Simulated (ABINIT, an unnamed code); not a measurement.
# CsPbF3 (Pm-3m): one start, several treatments of the self-energy, part 2 of 2

Aim: compare treatments of exchange, screening and correlation for the gap of CsPbF3 (Pm-3m).

ABINIT 10.8.3; PBEsol and many-body steps on it, plane waves. Known limits of the many-body steps: not at the basis limit; exchange with frozen shells missing; no spin-orbit coupling; coarse k mesh.

So far. Step 5 (G0W0, von der Linden-Horsch plasmon pole): Against G0W0 in ABINIT (2×2×2 mesh, 94 bands, screening to 114.3 eV, Godby-Needs plasmon pole), the gap moves by −0.073 eV. Step 6 (G0W0, Hybertsen-Louie plasmon pole): Against G0W0 in ABINIT (2×2×2 mesh, 94 bands, screening to 114.3 eV, Godby-Needs plasmon pole), the gap moves by +0.177 eV.

## Step 7: One-shot COHSEX

This step: one-shot COHSEX on PBEsol, plane waves, norm-conserving pseudopotentials.

run.abi

```
acell 3*1.0 Angstrom
rprim 
  4.774800000000 0.000000000000 0.000000000000
  0.000000000000 4.774800000000 0.000000000000
  0.000000000000 0.000000000000 4.774800000000
ntypat 3
znucl 55 82 9
natom 5
typat 1 2 3 3 3
xred 
  0.500000000000 0.500000000000 0.500000000000
  0.000000000000 0.000000000000 0.000000000000
  0.500000000000 0.000000000000 0.000000000000
  0.000000000000 0.500000000000 0.000000000000
  0.000000000000 0.000000000000 0.500000000000
pp_dirpath "pseudos"
pseudos "Cs.upf, Pb.upf, F.upf"
ecut 36
ngkpt 2 2 2
nshiftk 1
shiftk 0 0 0
kptopt 1
chksymbreak 0
istwfk *1
occopt 1
irdwfk 1
optdriver 4
nband 94
gwcalctyp 7
ecutsigx 36
symsigma 1
nkptgw 2
kptgw 
  0.5000000000 0.5000000000 0.5000000000
  0.0000000000 0.0000000000 0.0000000000
bdgw 
  19 25
  20 25
ecuteps 4.2
irdscr 1
indata_prefix "in"
outdata_prefix "out"
tmpdata_prefix "tmp"
```

Run with:

```
OMP_NUM_THREADS=1 mpirun -n 4 abinit run.abi > log
```

Numbers of over 12 decimals in the logs are rounded to 6 here.

Output:

```text
.Version 10.8.3 of ABINIT. v10.8.2 released Aug 2026.

 Symmetries : space group Pm -3 m (#221); Bravais cP (primitive cubic)
[... echo of the input left out ...]
== DATASET  1 ==================================================================
-   mpi_nproc: 4, omp_nthreads: 1 (-1 if OMP is not activated)

--- !DatasetInfo
iteration_state: {dtset: 1, }
dimensions: {natom: 5, nkpt: 4, mband: 94, nsppol: 1, nspinor: 1, nspden: 1, mpw: 7624, }
cutoff_energies: {ecut:  36.0, pawecutdg:  -1.0, }
[...]
Band     E0 <VxcDFT>   SigX SigC(E0)      Z dSigC/dE  Sig(E)    E-E0       E
[...]
24   7.539  -7.580  -3.310  -4.060   1.000   0.000  -7.371   0.210   7.749
       25   7.539  -7.580  -3.310  -4.060   1.000   0.000  -7.371   0.210   7.749

== END DATASET(S) ==============================================================
================================================================================

 -outvars: echo values of variables after computation  --------
           etotal      0.0000000000E+00
            nband          94
             nkpt           4
          spgroup         221
 [... the other variables as echoed above ...]

 Calculation completed.
```

Numbers from this step:

```yaml
quasiparticle_gap_on_the_points_computed: 5.159 eV
starting_gap_on_the_mesh: 2.530 eV
k_of_the_valence_top: 0.5, 0.5, 0.5
k_of_the_conduction_bottom: 0.5, 0.5, 0.5
least_direct_quasiparticle_gap_on_the_computed_points: 5.159 eV
```

Against G0W0 in ABINIT (2×2×2 mesh, 94 bands, screening to 114.3 eV, Godby-Needs plasmon pole), the gap moves by +1.045 eV.

## Step 8: One-shot Hartree-Fock

This step: one-shot Hartree-Fock on PBEsol, plane waves, norm-conserving pseudopotentials.

run.abi, as its differences from that of step 7:

```diff
@@ -27,4 +27,4 @@
 optdriver 4
-nband 94
-gwcalctyp 7
+nband 26
+gwcalctyp 5
 ecutsigx 36
@@ -38,4 +38,4 @@
   20 25
-ecuteps 4.2
-irdscr 1
+ixc_sigma 40
+fftgw 31
 indata_prefix "in"
```

Output:

```text
.Version 10.8.3 of ABINIT. v10.8.2 released Aug 2026.

 Symmetries : space group Pm -3 m (#221); Bravais cP (primitive cubic)
[... echo of the input left out ...]
== DATASET  1 ==================================================================
-   mpi_nproc: 4, omp_nthreads: 1 (-1 if OMP is not activated)

--- !DatasetInfo
iteration_state: {dtset: 1, }
dimensions: {natom: 5, nkpt: 4, mband: 26, nsppol: 1, nspinor: 1, nspden: 1, mpw: 7624, }
cutoff_energies: {ecut:  36.0, pawecutdg:  -1.0, }
[...]
Band     E0 <VxcDFT>   SigX SigC(E0)      Z dSigC/dE  Sig(E)    E-E0       E
[...]
24   7.539  -7.580  -3.310   0.000   1.000   0.000  -3.310   4.270  11.809
       25   7.539  -7.580  -3.310   0.000   1.000   0.000  -3.310   4.270  11.809

== END DATASET(S) ==============================================================
================================================================================

 -outvars: echo values of variables after computation  --------
           etotal      0.0000000000E+00
            nband          26
             nkpt           4
          spgroup         221
 [... the other variables as echoed above ...]

 Calculation completed.
```

This step gave:

```
quasiparticle gap on the points computed              : 10.46 eV
starting gap on the mesh                              : 2.530 eV
k of the valence top                                  : 0.5, 0.5, 0.5
k of the conduction bottom                            : 0.5, 0.5, 0.5
least direct quasiparticle gap on the computed points : 10.46 eV
```

Against G0W0 in ABINIT (2×2×2 mesh, 94 bands, screening to 114.3 eV, Godby-Needs plasmon pole), the gap moves by +6.350 eV.

## Step 9: Screening, 2×2×2 mesh, 94 bands, screening to 114.3 eV

This step: RPA screening on PBEsol, plane waves, norm-conserving pseudopotentials.

run.abi, as its differences from that of step 8:

```diff
@@ -26,16 +26,14 @@
 irdwfk 1
-optdriver 4
-nband 26
-gwcalctyp 5
-ecutsigx 36
-symsigma 1
-nkptgw 2
-kptgw 
-  0.5000000000 0.5000000000 0.5000000000
-  0.0000000000 0.0000000000 0.0000000000
-bdgw 
-  19 25
-  20 25
-ixc_sigma 40
-fftgw 31
+optdriver 3
+nband 94
+ecuteps 4.2
+inclvkb 2
+awtr 1
+symchi 1
+gwcalctyp 2
+nfreqre 16
+freqremax 40 eV
+nfreqim 8
+spmeth 1
+nomegasf 120
 indata_prefix "in"
```

Output:

```text
.Version 10.8.3 of ABINIT. v10.8.2 released Aug 2026.

 Symmetries : space group Pm -3 m (#221); Bravais cP (primitive cubic)
[... echo of the input left out ...]
== DATASET  1 ==================================================================
-   mpi_nproc: 4, omp_nthreads: 1 (-1 if OMP is not activated)

--- !DatasetInfo
iteration_state: {dtset: 1, }
dimensions: {natom: 5, nkpt: 4, mband: 94, nsppol: 1, nspinor: 1, nspden: 1, mpw: 7624, }
cutoff_energies: {ecut:  36.0, pawecutdg:  -1.0, }
electrons: {nelect:   4.40000000E+01, charge:   0.00000000E+00, occopt:   1.00000000E+00, tsmear:   1.00000000E-02, }

 SCREENING: Calculation of the susceptibility and dielectric matrices

 Based on a program developped by R.W. Godby, V. Olevano, G. Onida, and L. Reining.
 Incorporated in ABINIT by V. Olevano, G.-M. Rignanese, and M. Torrent.
.Using double precision arithmetic ; gwpc =  8

[... cell and pseudopotentials left out ...]
--------------------------------------------------------------------------------

 ==== K-mesh for the wavefunctions ====
 Number of points in the irreducible wedge :     4
[... list of points left out ...]
 Together with 48 symmetry operations and time-reversal symmetry
 yields     8 points in the full Brillouin Zone.

 ==== Q-mesh for the screening function ====
 Number of points in the irreducible wedge :     4
[... list of points left out ...]
 Together with 48 symmetry operations and time-reversal symmetry
 yields     8 points in the full Brillouin Zone.

 setmesh: FFT mesh size selected  =    36x   36x   36
          total number of points  =        46656

 vcoul_init : cutoff-mode = AUXILIARY_FUNCTION
 q-points for optical limit:   1
     1)      0.000010    0.000020    0.000030

- screening: taking advantage of time-reversal symmetry
- Maximum band index for partially occupied states nbvw = 22
- Remaining bands to be divided among processors   nbcw = 72
- Number of bands treated by each node ~18

 Number of electrons calculated from density =   44.0000; Expected =   44.0000
 average of density, n =  0.059895
 r_s =    1.5855
 omega_plasma =   23.6075 [eV]

 calculating chi0 at frequencies [eV] :
  1    0.000000E+00    0.000000E+00
  2    2.666667E+00    0.000000E+00
  3    5.333333E+00    0.000000E+00
[...]
23    0.000000E+00    6.012431E+01
 24    0.000000E+00    8.465569E+01

--------------------------------------------------------------------------------
  q-point number  1        q = ( 0.000000, 0.000000, 0.000000) [r.l.u.]
--------------------------------------------------------------------------------
[... chi0 elements left out ...]
  [... further frequencies ...]

 No. of calculated frequencies >  15, stop printing
 For q-point:  0.000010 0.000020 0.000030
  dielectric constant =   4.5298
  dielectric constant without local fields =   5.2563

  Average fulfillment of the sum rule on Im[epsilon] for q-point    1 :     46.22  [%]
[... wings left out ...]
  q-point number  2        q = ( 0.500000, 0.000000, 0.000000) [r.l.u.]
--------------------------------------------------------------------------------
[... chi0 elements left out ...]
  [... further frequencies ...]

 No. of calculated frequencies >  15, stop printing
  Average fulfillment of the sum rule on Im[epsilon] for q-point    2 :     56.53  [%]

 [... 2 further q-points ...]
```

This step gave:

| Item | Value |
| --- | --- |
| ε∞ with local fields, on this mesh, along the program's q direction | 4.530 |
| the same without local fields | 5.256 |
| plasma frequency | 23.61 eV |
| plane waves in the screening matrix | 305 |

## Step 10: G0W0, contour deformation

This step: G0W0 on PBEsol, plane waves, norm-conserving pseudopotentials.

run.abi, as its differences from that of step 9:

```diff
@@ -26,14 +26,16 @@
 irdwfk 1
-optdriver 3
+optdriver 4
 nband 94
+gwcalctyp 2
+ecutsigx 36
+symsigma 1
+nkptgw 2
+kptgw 
+  0.5000000000 0.5000000000 0.5000000000
+  0.0000000000 0.0000000000 0.0000000000
+bdgw 
+  19 25
+  20 25
 ecuteps 4.2
-inclvkb 2
-awtr 1
-symchi 1
-gwcalctyp 2
-nfreqre 16
-freqremax 40 eV
-nfreqim 8
-spmeth 1
-nomegasf 120
+irdscr 1
 indata_prefix "in"
```

Output:

```text
.Version 10.8.3 of ABINIT. v10.8.2 released Aug 2026.

 Symmetries : space group Pm -3 m (#221); Bravais cP (primitive cubic)
[... echo of the input left out ...]
== DATASET  1 ==================================================================
-   mpi_nproc: 4, omp_nthreads: 1 (-1 if OMP is not activated)

--- !DatasetInfo
iteration_state: {dtset: 1, }
dimensions: {natom: 5, nkpt: 4, mband: 94, nsppol: 1, nspinor: 1, nspden: 1, mpw: 7624, }
cutoff_energies: {ecut:  36.0, pawecutdg:  -1.0, }
[...]
Band     E0 <VxcDFT>   SigX SigC(E0)      Z dSigC/dE  Sig(E)    E-E0       E
[...]
25   7.539  -7.580  -3.310  -3.126   0.810  -0.235  -6.654   0.926   8.466
       25   0.000   0.000   0.000  -0.001   0.000   0.000  -0.000  -0.000  -0.000

== END DATASET(S) ==============================================================
================================================================================

 -outvars: echo values of variables after computation  --------
           etotal      0.0000000000E+00
            nband          94
             nkpt           4
          spgroup         221
 [... the other variables as echoed above ...]

 Calculation completed.
```

This step gave:

| Item | Value |
| --- | --- |
| G0W0 gap on the points computed | 4.053 eV |
| starting gap on the mesh | 2.530 eV |
| k of the valence top | 0.5, 0.5, 0.5 |
| k of the conduction bottom | 0.5, 0.5, 0.5 |
| least direct G0W0 gap on the computed points | 4.053 eV |

Against G0W0 in ABINIT (2×2×2 mesh, 94 bands, screening to 114.3 eV, Godby-Needs plasmon pole), the gap moves by −0.061 eV.

## Step 11: The runs together

| run | mesh | bands | screening cutoff (eV) | DFT gap (eV) | gap on the mesh (eV) | direct (eV) | ε∞ used |
| --- | --- | --- | --- | --- | --- | --- | --- |
| G0W0, Godby-Needs plasmon pole | 2×2×2 | 94 | 114.3 | 2.530 | 4.114 | 4.114 | 4.45 |
| G0W0, von der Linden-Horsch plasmon pole | 2×2×2 | 94 | 114.3 | 2.530 | 4.041 | 4.041 | 4.45 |
| G0W0, Hybertsen-Louie plasmon pole | 2×2×2 | 94 | 114.3 | 2.530 | 4.291 | 4.291 | 4.45 |
| one-shot COHSEX | 2×2×2 | 94 | 114.3 | 2.530 | 5.159 | 5.159 | 4.45 |
| one-shot Hartree-Fock | 2×2×2 | - | - | 2.530 | 10.464 | 10.464 | - |
| G0W0, contour deformation | 2×2×2 | 94 | 114.3 | 2.530 | 4.053 | 4.053 | 4.53 |

## Step 12: What came out

| Quantity | Value |
| --- | --- |
| G0W0, Godby-Needs plasmon pole | 4.114 eV |
| G0W0, von der Linden-Horsch plasmon pole | 4.041 eV |
| G0W0, Hybertsen-Louie plasmon pole | 4.291 eV |
| one-shot COHSEX | 5.159 eV |
| one-shot Hartree-Fock | 10.464 eV |
| G0W0, contour deformation | 4.053 eV |
| known limits | not at the basis limit; exchange with frozen shells missing; no spin-orbit coupling; coarse k mesh |

**Reading.** G0W0, von der Linden-Horsch plasmon pole: −0.073 eV against G0W0, Godby-Needs plasmon pole. G0W0, Hybertsen-Louie plasmon pole: +0.177 eV against G0W0, Godby-Needs plasmon pole. One-shot COHSEX: +1.045 eV against G0W0, Godby-Needs plasmon pole. One-shot Hartree-Fock: +6.350 eV against G0W0, Godby-Needs plasmon pole. G0W0, contour deformation: −0.061 eV against G0W0, Godby-Needs plasmon pole. Bare exchange alone opens the gap to 10.46 eV; against G0W0, correlation takes back 6.35 eV. Static COHSEX lies above G0W0: it lacks the factor Z and overstates the Coulomb hole of the filled states. Bands and cutoff are finite, so the gap is not at the basis limit. The miss can reach some tenths of an eV and take either sign; the mesh is an error of its own. In the G0W0 runs levels were corrected at 2 k points alone, so a gap called «on the mesh» is the least over those, and an edge elsewhere would be missed. The 2×2×2 mesh is coarse for this cell, which bears on the long-range parts of exchange and screening. Where an edge is built on 6p states of lead, bismuth or thallium, scalar-relativistic gaps usually stand too wide, by a few tenths to over one eV. This is the ideal cubic cell; many perovskites, halides above all, are cubic only on average, and local tilts or off-centring can widen the gap. The norm-conserving file of at least one element keeps a d shell over frozen s and p shells of the same row. Exchange with those shells is missing from the self-energy, an error of 0.3 to 0.9 eV in cases checked, whose sign depends on which edge lies on those atoms. The many-body steps are scalar-relativistic: spin-orbit coupling is not in them.

[Paths, hosts, dates, memory and timing lines, banners, echoed tables and standing remarks are left out of the program output.]

[Logs are printed without paths, hosts, clocks, repeated set-up lines and the standing remarks that a program may print on its own settings, such as how far it seeks lower states.]

[Runs of the session that timed out or met a known fault of the program may be left out.]

[Hosts, paths, dates, database ids (printed as entryN), source tags and the programs' standing remarks are cut or masked in the printed files.]

[G0W0 gaps are taken among the corrected bands and points alone; a level outside them can change the order at an edge.]

[Where the unnamed code stands beside ABINIT at settings called matched, ABINIT's density can come from a denser mesh and the files from another edition; pairs whose starting gaps differed by over 0.03 eV were left out, so agreement reads better than it is.]
